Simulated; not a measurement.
## The hydrogen interstitial H_i (bond centre, by O) in CaO (Fm-3m) at charge −1

Wanted: the geometry of H_i (bond centre, by O) at charge −1 in CaO (Fm-3m), and the states that it brings. We take a cell of 54 host atoms with 1 H put in.

Calculated with an electronic-structure code; plane-wave PAW DFT, r2SCAN; relaxation and single points of a defect supercell at fixed charge in a uniform background.

## Step 1: The structure

The cell holds 55 atoms: 27 Ca, 27 O and 1 H. Its edges and angles: a = 10.173 Å, b = 10.173 Å, c = 10.173 Å, α = 60.0°, β = 60.0°, γ = 60.0°. It derives from CaO (space group Fm-3m). Nearest the centre at fractional (0.417, 0.583, 0.583): H55 at 0.00 Å, O28 at 1.20 Å, Ca35 at 1.20 Å, Ca51 at 2.68 Å, Ca47 at 2.68 Å, Ca29 at 2.68 Å, Ca33 at 2.68 Å, O16 at 2.68 Å. The cell carries charge −1.

Structure file:

```xyz
55
Lattice="0.0000 7.1931 7.1931 7.1931 0.0000 7.1931 7.1931 7.1931 0.0000" Properties=species:S:1:pos:R:3 pbc="T T T"
Ca    0.0000    0.0000    0.0000
O     2.3977    2.3977    2.3977
Ca    2.3977    2.3977    0.0000
O     4.7954    4.7954    2.3977
Ca    4.7954    4.7954    0.0000
O     7.1931    7.1931    2.3977
Ca    2.3977    0.0000    2.3977
O     4.7954    2.3977    4.7954
Ca    4.7954    2.3977    2.3977
O     7.1931    4.7954    4.7954
Ca    7.1931    4.7954    2.3977
O     9.5908    7.1931    4.7954
Ca    4.7954    0.0000    4.7954
O     7.1931    2.3977    7.1931
Ca    7.1931    2.3977    4.7954
O     9.5908    4.7954    7.1931
Ca    9.5908    4.7954    4.7954
O    11.9885    7.1931    7.1931
Ca    0.0000    2.3977    2.3977
O     2.3977    4.7954    4.7954
Ca    2.3977    4.7954    2.3977
O     4.7954    7.1931    4.7954
Ca    4.7954    7.1931    2.3977
O     7.1931    9.5908    4.7954
Ca    2.3977    2.3977    4.7954
O     4.7954    4.7954    7.1931
Ca    4.7954    4.7954    4.7954
O     7.1931    7.1931    7.1931
Ca    7.1931    7.1931    4.7954
O     9.5908    9.5908    7.1931
Ca    4.7954    2.3977    7.1931
O     7.1931    4.7954    9.5908
Ca    7.1931    4.7954    7.1931
O     9.5908    7.1931    9.5908
Ca    9.5908    7.1931    7.1931
O    11.9885    9.5908    9.5908
Ca    0.0000    4.7954    4.7954
O     2.3977    7.1931    7.1931
Ca    2.3977    7.1931    4.7954
O     4.7954    9.5908    7.1931
Ca    4.7954    9.5908    4.7954
O     7.1931   11.9885    7.1931
Ca    2.3977    4.7954    7.1931
O     4.7954    7.1931    9.5908
Ca    4.7954    7.1931    7.1931
O     7.1931    9.5908    9.5908
Ca    7.1931    9.5908    7.1931
O     9.5908   11.9885    9.5908
Ca    4.7954    4.7954    9.5908
O     7.1931    7.1931   11.9885
Ca    7.1931    7.1931    9.5908
O     9.5908    9.5908   11.9885
Ca    9.5908    9.5908    9.5908
O    11.9885   11.9885   11.9885
H     8.3919    7.1931    7.1931
```

The host's dielectric constants go in as inputs: 3.85 for the electrons alone, 16.67 with the ions, computed on the host (DFPT, PBEsol, on the r2SCAN cell), and a cell off the functional's own equilibrium shifts the ionic part.

The cell's shortest repeat is 10.2 Å.

## Step 2: Relaxing the atoms, r2SCAN

Each atom starts 0.05 Å or so off its site in a random direction: a symmetric start keeps its symmetry, and would miss off-centre moves and Jahn–Teller distortions. Forces are taken at one point at (¼, ¼, ¼). The cell holds 1 electron more than the neutral one, with a uniform background that keeps it neutral on the whole.

The input, qm1.relax/input.yaml:

```yaml
crystal:
  lattice:
    - [0.0, 2.39769239, 2.39769239]
    - [2.39769239, 0.0, 2.39769239]
    - [2.39769239, 2.39769239, 0.0]
  atoms:
    - { symbol: Ca, position: [0.0, 0.0, 0.0] }
    - { symbol: O, position: [0.5, 0.5, 0.5] }
  supercell: [3, 3, 3]
  defects:
    - { interstitial: { symbol: H, position: [0.416667, 0.583333, 0.583333] } }
total_charge: -1
basis:
  ecutwfc: 500
  xc_grid: 2
hamiltonian:
  xc: r2scan
  pseudopotentials: { kind: paw, paw: { folder: soft_1 } }
kpoints:
  mp_grid: { grid: [1, 1, 1], shift: [0.25, 0.25, 0.25] }
scf:
  occupations: { method: fixed }
  max_iter: 60
output:
  forces: true
  charged_corrections: { epsilon: 3.85, static_epsilon: 16.67 }
relax:
  f_tol: 0.02
  max_steps: 80
  random_displacement: { amplitude: 0.05, seed: 9169 }
checkpoint:
  write: "../qm1.relax.run"
  compress: false
  write_wavefunctions: true
  write_every: 100000
```

Started as:

```sh
> dft run input.yaml --threads 4 --pin off --max-ram 7536MiB --backend cpu --events-out ev --progress --plain --runs-dir out
```

Numbers of over 12 decimals in the logs are rounded to 6 here.

The log of the run:

```text
[... repeated set-up lines and file paths are left out, and long positions are rounded to six places ...]
Engine: dft, aarch64-unknown-linux-gnu
Pseudopotentials: kind: paw
Pseudopotential: Ca, paw, valence charge 10, recommended cutoff 500 eV (meta_gga), soft_1/Ca.paw
Pseudopotential: O, paw, valence charge 6, recommended cutoff 500 eV (meta_gga), soft_1/O.paw
Pseudopotential: H, paw, valence charge 1, recommended cutoff 500 eV (meta_gga), soft_1/H.paw
Functional definition: r2SCAN
  parameter k0 = 0.174
  parameter k1 = 0.065
  parameter a1 = 4.9479
  exchange = r2scan_x(k0 = k0, k1 = k1, a1 = a1)
  correlation = r2scan_c
Crystal: 55 atoms, lattice volume = 744.345 Å³
Basis set: ecut = 500 eV, 18883 PW (Γ), exchange–correlation on 150×150×150 points (8 copies of the dense FFT grid, shifted against one another)
Bands: 272, of which v1, the nominal top of the filled ones, is band 217 counted from 1 (216 counted from 0)
Symmetry: 1 space group operations
k-points: 1
Non-local potential: Ca, projectors of the file, l = 0: 3, l = 1: 2, l = 2: 2
Non-local potential: O, projectors of the file, l = 0: 2, l = 1: 2, l = 2: 1
Non-local potential: H, projectors of the file, l = 0: 2, l = 1: 1
PAW form: soft (Blöchl's): semilocal exchange-correlation on the pseudo side does not see the compensation charge
PAW frozen core: Ca, regenerated for the run's functional (the file was generated under x = pbe(κ = 0.804, μ = 0.219515), c = pbe(β = 0.066725))
PAW frozen core: O, regenerated for the run's functional (the file was generated under x = pbe(κ = 0.804, μ = 0.219515), c = pbe(β = 0.066725))
PAW one-centre angular grid: Ca, 302 points (default); XC on 160 Gauss nodes
PAW one-centre angular grid: O, 302 points (default); XC on 160 Gauss nodes
PAW one-centre angular grid: H, 302 points (default); XC on 160 Gauss nodes
Initial density: superposition of atomic densities (chi_scale 0.1, normalization cell, long waves kept (reshape's long-wave potential 0.05 eV rms))
Initial wavefunctions: pseudopotential atomic-orbital guess
Functional: x = r2scan, c = r2scan; τ floored in thin density (d = 2e-4 eV/Å³)
SCF iter   1: F=—  HF=-64640.333400 eV  |F-HF|=—  |Δ(HF+E_count)|=         —  Δρ=9.29e-2  dr2=5.57e1  dr2_τ=1.39e0  ethr=3.10e-3  ⟨swp⟩=11.0  Hψ=1588  notcnv=1  defer=55
preconditioner: auto → Resta (q_TF=auto, 2.494 Å⁻¹)  ε∞=3.1  [insulator: Δε(μ)=0.008 eV  Ē_g=18.192 eV  n_scr=180 (ndim 8)  ℏωp=26.5 eV  f_vac=0.000  ε∞_Penn≈3.1]
SCF iter   2: F=—  HF=-64634.502410 eV  |F-HF|=—  |Δ(HF+E_count)|=    5.83e0  Δρ=3.73e-2  dr2=1.11e1  dr2_τ=1.92e0  ethr=3.10e-3  ⟨swp⟩=4.0  Hψ=609  notcnv=0  defer=53
SCF iter   3: F=—  HF=-64634.109394 eV  |F-HF|=—  |Δ(HF+E_count)|=   3.93e-1  Δρ=1.81e-2  dr2=2.48e0  dr2_τ=1.57e-1  ethr=2.57e-3  ⟨swp⟩=3.0  Hψ=385  notcnv=0  defer=53
SCF iter   4: F=—  HF=-64635.103583 eV  |F-HF|=—  |Δ(HF+E_count)|=   9.94e-1  Δρ=4.22e-3  dr2=1.17e-1  dr2_τ=1.17e-2  ethr=5.71e-4  ⟨swp⟩=2.0  Hψ=512  notcnv=0  defer=53
SCF iter   5: F=—  HF=-64635.144361 eV  |F-HF|=—  |Δ(HF+E_count)|=   4.08e-2  Δρ=2.70e-3  dr2=6.96e-2  dr2_τ=4.80e-3  ethr=2.69e-5  ⟨swp⟩=5.0  Hψ=504  notcnv=0  defer=53
SCF iter   6: F=—  HF=-64635.137454 eV  |F-HF|=—  |Δ(HF+E_count)|=   6.91e-3  Δρ=6.53e-4  dr2=3.12e-3  dr2_τ=2.81e-4  ethr=1.60e-5  ⟨swp⟩=3.0  Hψ=418  notcnv=0  defer=53
SCF iter   7: F=—  HF=-64635.140236 eV  |F-HF|=—  |Δ(HF+E_count)|=   2.78e-3  Δρ=3.22e-4  dr2=7.18e-4  dr2_τ=7.62e-5  ethr=7.19e-7  ⟨swp⟩=3.0  Hψ=492  notcnv=0  defer=53
SCF iter   8: F=—  HF=-64635.140439 eV  |F-HF|=—  |Δ(HF+E_count)|=   2.03e-4  Δρ=9.99e-5  dr2=6.21e-5  dr2_τ=9.13e-6  ethr=1.66e-7  ⟨swp⟩=3.0  Hψ=441  notcnv=0  defer=53
SCF iter   9: F=—  HF=-64635.140467 eV  |F-HF|=—  |Δ(HF+E_count)|=   2.81e-5  Δρ=4.55e-5  dr2=1.32e-5  dr2_τ=1.38e-6  ethr=2.30e-9  ⟨swp⟩=7.0  Hψ=902  notcnv=0
SCF iter  10: F=-64635.140468 eV  HF=-64635.140468 eV  |F-HF|=9.13e-8  |Δ(HF+E_count)|=   7.26e-7  Δρ=1.01e-5  dr2=6.07e-7  dr2_τ=1.01e-7  ethr=2.30e-9  ⟨swp⟩=6.0  Hψ=767  notcnv=0
SCF 1 converged in 10 iterations: F = -64635.140468 eV  dr2 = 6.07e-7
  greatest PAW one-centre occupation: 0.995 electrons in one spin orbital (limit 2), on the Ca atom at site 24 (counted from 0), in its partial waves of l = 0
relax step   1: F+E_penalty+E_count = -64635.14046800 eV  Δ(F+E_penalty+E_count) = +0.000e0 eV  max|allowed force component| = 1.788e1 eV/Å  Δτ_max = 0.0000 Å  (10 SCF iters, dr2 threshold 1.00e-5 eV, accepted)
[... the SCF cycles and remarks between the steps are left out from here to the last step ...]
relax step   2: F+E_penalty+E_count = -64637.76676120 eV  Δ(F+E_penalty+E_count) = -2.626e0 eV  max|allowed force component| = 1.096e1 eV/Å  Δτ_max = 0.1948 Å  (7 SCF iters, dr2 threshold 1.00e-4 eV, accepted)
relax step   3: F+E_penalty+E_count = -64639.35271883 eV  Δ(F+E_penalty+E_count) = -1.586e0 eV  max|allowed force component| = 6.436e0 eV/Å  Δτ_max = 0.2000 Å  (6 SCF iters, dr2 threshold 1.00e-4 eV, accepted)
relax step   4: F+E_penalty+E_count = -64640.22805409 eV  Δ(F+E_penalty+E_count) = -8.753e-1 eV  max|allowed force component| = 1.927e0 eV/Å  Δτ_max = 0.1998 Å  (6 SCF iters, dr2 threshold 1.00e-4 eV, accepted)
relax step   5: F+E_penalty+E_count = -64640.49822774 eV  Δ(F+E_penalty+E_count) = -2.702e-1 eV  max|allowed force component| = 8.889e-1 eV/Å  Δτ_max = 0.2000 Å  (5 SCF iters, dr2 threshold 1.00e-4 eV, accepted)
relax step   6: F+E_penalty+E_count = -64640.66927894 eV  Δ(F+E_penalty+E_count) = -1.711e-1 eV  max|allowed force component| = 6.412e-1 eV/Å  Δτ_max = 0.1954 Å  (6 SCF iters, dr2 threshold 7.08e-5 eV, accepted)
relax step   7: F+E_penalty+E_count = -64640.87397279 eV  Δ(F+E_penalty+E_count) = -2.047e-1 eV  max|allowed force component| = 7.638e-1 eV/Å  Δτ_max = 0.1948 Å  (6 SCF iters, dr2 threshold 8.75e-5 eV, accepted)
relax step   8: F+E_penalty+E_count = -64641.18498947 eV  Δ(F+E_penalty+E_count) = -3.110e-1 eV  max|allowed force component| = 9.784e-1 eV/Å  Δτ_max = 0.1959 Å  (6 SCF iters, dr2 threshold 1.00e-4 eV, accepted)
relax step   9: F+E_penalty+E_count = -64641.91838734 eV  Δ(F+E_penalty+E_count) = -7.334e-1 eV  max|allowed force component| = 2.186e0 eV/Å  Δτ_max = 0.1953 Å  (8 SCF iters, dr2 threshold 1.00e-4 eV, accepted)
relax step  10: F+E_penalty+E_count = -64642.66810515 eV  Δ(F+E_penalty+E_count) = -7.497e-1 eV  max|allowed force component| = 2.563e0 eV/Å  Δτ_max = 0.1949 Å  (6 SCF iters, dr2 threshold 1.00e-4 eV, accepted)
relax step  11: F+E_penalty+E_count = -64643.30025569 eV  Δ(F+E_penalty+E_count) = -6.322e-1 eV  max|allowed force component| = 2.056e0 eV/Å  Δτ_max = 0.1949 Å  (5 SCF iters, dr2 threshold 1.00e-4 eV, accepted)
relax step  12: F+E_penalty+E_count = -64643.72023580 eV  Δ(F+E_penalty+E_count) = -4.200e-1 eV  max|allowed force component| = 1.315e0 eV/Å  Δτ_max = 0.2000 Å  (5 SCF iters, dr2 threshold 1.00e-4 eV, accepted)
relax step  13: F+E_penalty+E_count = -64643.98725882 eV  Δ(F+E_penalty+E_count) = -2.670e-1 eV  max|allowed force component| = 6.775e-1 eV/Å  Δτ_max = 0.2000 Å  (5 SCF iters, dr2 threshold 1.00e-4 eV, accepted)
relax step  14: F+E_penalty+E_count = -64644.09241420 eV  Δ(F+E_penalty+E_count) = -1.052e-1 eV  max|allowed force component| = 3.736e-2 eV/Å  Δτ_max = 0.1955 Å  (5 SCF iters, dr2 threshold 1.00e-4 eV, accepted)
relax step  15: F+E_penalty+E_count = -64644.09242853 eV  Δ(F+E_penalty+E_count) = -1.432e-5 eV  max|allowed force component| = 3.738e-2 eV/Å  Δτ_max = 0.0000 Å  (4 SCF iters, accepted)
SCF iter   1: F=—  HF=-64644.090310 eV  |F-HF|=—  |Δ(HF+E_count)|=         —  Δρ=4.03e-4  dr2=8.87e-4  dr2_τ=9.91e-3  ethr=2.33e-6  ⟨swp⟩=5.0  Hψ=578  notcnv=0  defer=53
SCF iter   2: F=—  HF=-64644.092255 eV  |F-HF|=—  |Δ(HF+E_count)|=   1.94e-3  Δρ=2.00e-4  dr2=2.31e-4  dr2_τ=1.88e-5  ethr=2.04e-7  ⟨swp⟩=2.0  Hψ=509  notcnv=0  defer=53
SCF iter   3: F=—  HF=-64644.092229 eV  |F-HF|=—  |Δ(HF+E_count)|=   2.58e-5  Δρ=9.95e-5  dr2=5.70e-5  dr2_τ=8.96e-6  ethr=5.32e-8  ⟨swp⟩=2.0  Hψ=394  notcnv=0  defer=51
SCF iter   4: F=—  HF=-64644.093711 eV  |F-HF|=—  |Δ(HF+E_count)|=   1.48e-3  Δρ=2.23e-5  dr2=2.24e-6  dr2_τ=5.37e-7  ethr=1.31e-8  ⟨swp⟩=2.0  Hψ=332  notcnv=0  defer=49
SCF iter   5: F=—  HF=-64644.093712 eV  |F-HF|=—  |Δ(HF+E_count)|=   1.58e-6  Δρ=6.30e-6  dr2=2.61e-7  dr2_τ=4.74e-8  ethr=5.17e-10  ⟨swp⟩=2.0  Hψ=429  notcnv=0  defer=49
SCF iter   6: F=-64644.093712 eV  HF=-64644.093712 eV  |F-HF|=4.21e-9  |Δ(HF+E_count)|=   8.87e-8  Δρ=2.41e-6  dr2=2.74e-8  dr2_τ=3.62e-9  ethr=2.30e-11  ⟨swp⟩=4.0  Hψ=723  notcnv=0
SCF 16 converged in 6 iterations: F = -64644.093712 eV  dr2 = 2.74e-8
relax step  16: F+E_penalty+E_count = -64644.09371226 eV  Δ(F+E_penalty+E_count) = -1.284e-3 eV  max|allowed force component| = 6.763e-3 eV/Å  Δτ_max = 0.0091 Å  (6 SCF iters, accepted)
NSCF: frozen V_eff on 1 k-points
the band table was solved once a step of the walk had ended and its energy, with any forces and stress, was formed, with the checks that follow a solve (1213 applications of the Hamiltonian). They found nothing against the state; [...]
iter 1 solved again at ethr=6.41e-12 eV; its pass at ethr=3.10e-3 eV (dr2=2.78e-8 eV) is discarded
SCF iter   1: F=—  HF=-64644.093712 eV  |F-HF|=—  |Δ(HF+E_count)|=         —  Δρ=2.41e-6  dr2=2.74e-8  dr2_τ=3.62e-9  ethr=6.41e-12  ⟨swp⟩=1.0  Hψ=755  notcnv=0
SCF iter   2: F=-64644.093712 eV  HF=-64644.093712 eV  |F-HF|=4.92e-9  |Δ(HF+E_count)|=   7.55e-9  Δρ=1.24e-6  dr2=7.18e-9  dr2_τ=1.14e-9  ethr=6.32e-12  ⟨swp⟩=3.0  Hψ=579  notcnv=0
SCF 17 converged in 2 iterations: F = -64644.093712 eV  dr2 = 7.18e-9
NSCF: frozen V_eff on 1 k-points
the band table was solved once a step of the walk had ended and its energy, with any forces and stress, was formed, with the checks that follow a solve (880 applications of the Hamiltonian). They found nothing against the state; [...]
SCF converged after 2 iterations
Free energy (F): -64644.093712 eV
Harris-Foulkes:  -64644.093712 eV  (|F-HF|=4.92e-9)
Internal energy: -64644.093712 eV  (E = F + TS)
E sigma→0 (E₀):  -64644.093712 eV
Fermi energy:    8.848625 eV
--- Per-component energies (eV) ---
  E_band       = -3023.896253
  E_kinetic    = 11560.662568
  E_local      = -23970.623996  (includes V_loc(G=0)·N_el)
  E_nonlocal   = 3819.200947
  E_hartree    = 7957.263432
  E_xc         = -5425.543344
  E_vxc        = -7725.039831  (∫ρ·V_xc dr)
  E_paw        = -27969.893510  (= ΣΔE_a)
  E_vpaw       = -3096.303291  (= ΣTr[D̂ρ^β])
  E_aug_tail   = 0.007074  (compensation charges beyond the density's cutoff)
  E_vtau       = 473.674217  (kinetic-family band-sum trace: ∫τ·v_τ [+ j·A + Jᵃ·Aᵃ] dr)
  E_ewald      = -30608.346504
  E_core_change = -6.820380  (= ΣΔE_core)
  E_smearing   = -0.000000  (= −TS)
  E_closure    = -0.000000  (closes the sum)
  E_deformation_potential = -19.360859  (in the stress; not in F)
  Σ components = -64644.093712   (vs F -64644.093712, Δ=0.00e0)
--- Forces (eV/Å), atoms counted from 1 ---
  atom   1  Ca     0.00094049     0.00015165    -0.00006006
  atom   2  O      0.00127131     0.00032135    -0.00119394
  [... 9 atoms left out ...]
  atom  12  O     -0.00009906     0.00026214    -0.00084358
  [... 3 atoms left out ...]
  atom  16  O      0.00040480    -0.00109743    -0.00078611
  [... 11 atoms left out ...]
  atom  28  O     -0.00246791    -0.00459335    -0.00384665
  atom  29  Ca     0.00110346     0.00011370     0.00055592
  [... 3 atoms left out ...]
  atom  33  Ca     0.00098525     0.00187159    -0.00105481
  atom  34  O     -0.00528128     0.00290703    -0.00644919
  atom  35  Ca    -0.00235288     0.00248850     0.00056728
  [... 11 atoms left out ...]
  atom  47  Ca     0.00478768    -0.00451984     0.00274013
  [... 3 atoms left out ...]
  atom  51  Ca     0.00590060     0.00638064    -0.00537808
  [... 3 atoms left out ...]
  atom  55  H      0.00277511     0.00065108     0.00279800
  max |Σ_I F_I| component: 5.91e-2 eV/Å
--- Charged-cell corrections in eV (Makov–Payne, q = -1.000 e, ε = 16.670) ---
  F (periodic)     = -64644.093712  (uncorrected; the corrections below are reported, never added to it)
  E_corr1          = +0.137647  (monopole, q²α_M/2εL)
  F Makov-Payne    = -64643.956065  (F + E_corr1; no measured alignment; for a localised charge, not one spread in a band: unchecked)
  no potential alignment in this run, which stands beside a crystal: run the host's input off dft write-host-input, and read the two finished runs by dft place-levels (neither reads a slab, a wire or a sheet, whose cell leaves a vacuum)
--- Band table (eV) ---
  k-point 0: bands = ["-31.6398", "-31.6308", "-31.5982", "-31.5929", [... 264 left out ...] "15.8755", "15.8909", "15.9095", "15.9163"]
--- Relaxed structure (16 steps of the walk, 16 accepted, 0 SCFs on fresh bases) ---
  F+E_penalty+E_count = -64644.09371226 eV   max|allowed force component| = 6.763e-3 eV/Å
  atoms:
    - { symbol: Ca, position: [-0.002994, 0.000456, -0.000121] }
    - { symbol: O, position: [0.163090, 0.166460, 0.165831] }
    [... 9 atoms left out ...]
    - { symbol: O, position: [0.163371, 0.500442, 0.833418] }
    [... 3 atoms left out ...]
    - { symbol: O, position: [0.163366, 0.834014, 0.499833] }
    [... 11 atoms left out ...]
    - { symbol: O, position: [0.488360, 0.491652, 0.491065] }
    - { symbol: Ca, position: [0.330179, 0.333540, 0.665706] }
    [... 3 atoms left out ...]
    - { symbol: Ca, position: [0.330159, 0.666292, 0.332950] }
    - { symbol: O, position: [0.488139, 0.860181, 0.490990] }
    - { symbol: Ca, position: [0.337163, 0.664916, 0.664230] }
    [... 11 atoms left out ...]
    - { symbol: Ca, position: [0.661561, 0.340463, 0.664296] }
    [... 3 atoms left out ...]
    - { symbol: Ca, position: [0.661531, 0.664966, 0.339771] }
    [... 3 atoms left out ...]
    - { symbol: H, position: [0.580640, 0.583924, 0.583256] }
```

Elapsed: 4.2 min, on 4 threads of Arm Neoverse V1, shared host; peak memory 1.9 GiB.

Step by step:

```csv
step,energy less that of the first step (eV),largest force component (eV/Å)
1,0.0000,17.8781
2,-2.6263,10.9574
3,-4.2123,6.4362
4,-5.0876,1.9270
5,-5.3578,0.8889
6,-5.5288,0.6412
7,-5.7335,0.7638
8,-6.0445,0.9784
9,-6.7779,2.1862
10,-7.5276,2.5630
11,-8.1598,2.0559
12,-8.5798,1.3149
13,-8.8468,0.6775
14,-8.9519,0.0374
15,-8.9520,0.0374
16,-8.9532,0.0068
```

The atoms that moved most (Å, from the sites as typed, ahead of the random displacement, the mean shift of all atoms taken out):

```csv
atom,dx,dy,dz,length
H55,0.001,1.179,1.180,1.668
O28,-0.127,-0.148,-0.148,0.244
O34,0.126,-0.150,0.104,0.221
O30,0.125,0.103,-0.149,0.220
O46,-0.129,0.104,0.104,0.195
Ca53,-0.031,-0.053,-0.052,0.081
Ca47,0.032,-0.053,0.011,0.063
Ca51,0.032,0.010,-0.053,0.063
```

The largest force component ends at 0.0068 eV/Å, within the tolerance of 0.02 eV/Å. The energy fell by 8.95 eV, counted from the randomly displaced start.

Neighbours of H55 at the end:

```csv
atom,distance (Å)
Ca53,2.019
Ca47,2.022
Ca35,2.022
Ca51,2.022
O46,2.294
O30,2.294
O34,2.295
O28,2.299
```

[end of part 1 of 2]

[Logs are printed without paths, hosts, clocks, repeated set-up lines and the standing remarks that a program may print on its own settings, such as how far it seeks lower states.]

[Hosts, paths, dates, database ids (printed as entryN), source tags and the programs' standing remarks are cut or masked in the printed files.]

[A defect's name tells the site on which it was built; relaxed atoms can leave that site.]

[For some hosts the program warned that the k-mesh of the response run may be too coarse for force constants and the static dielectric constant; such warnings are not shown here.]
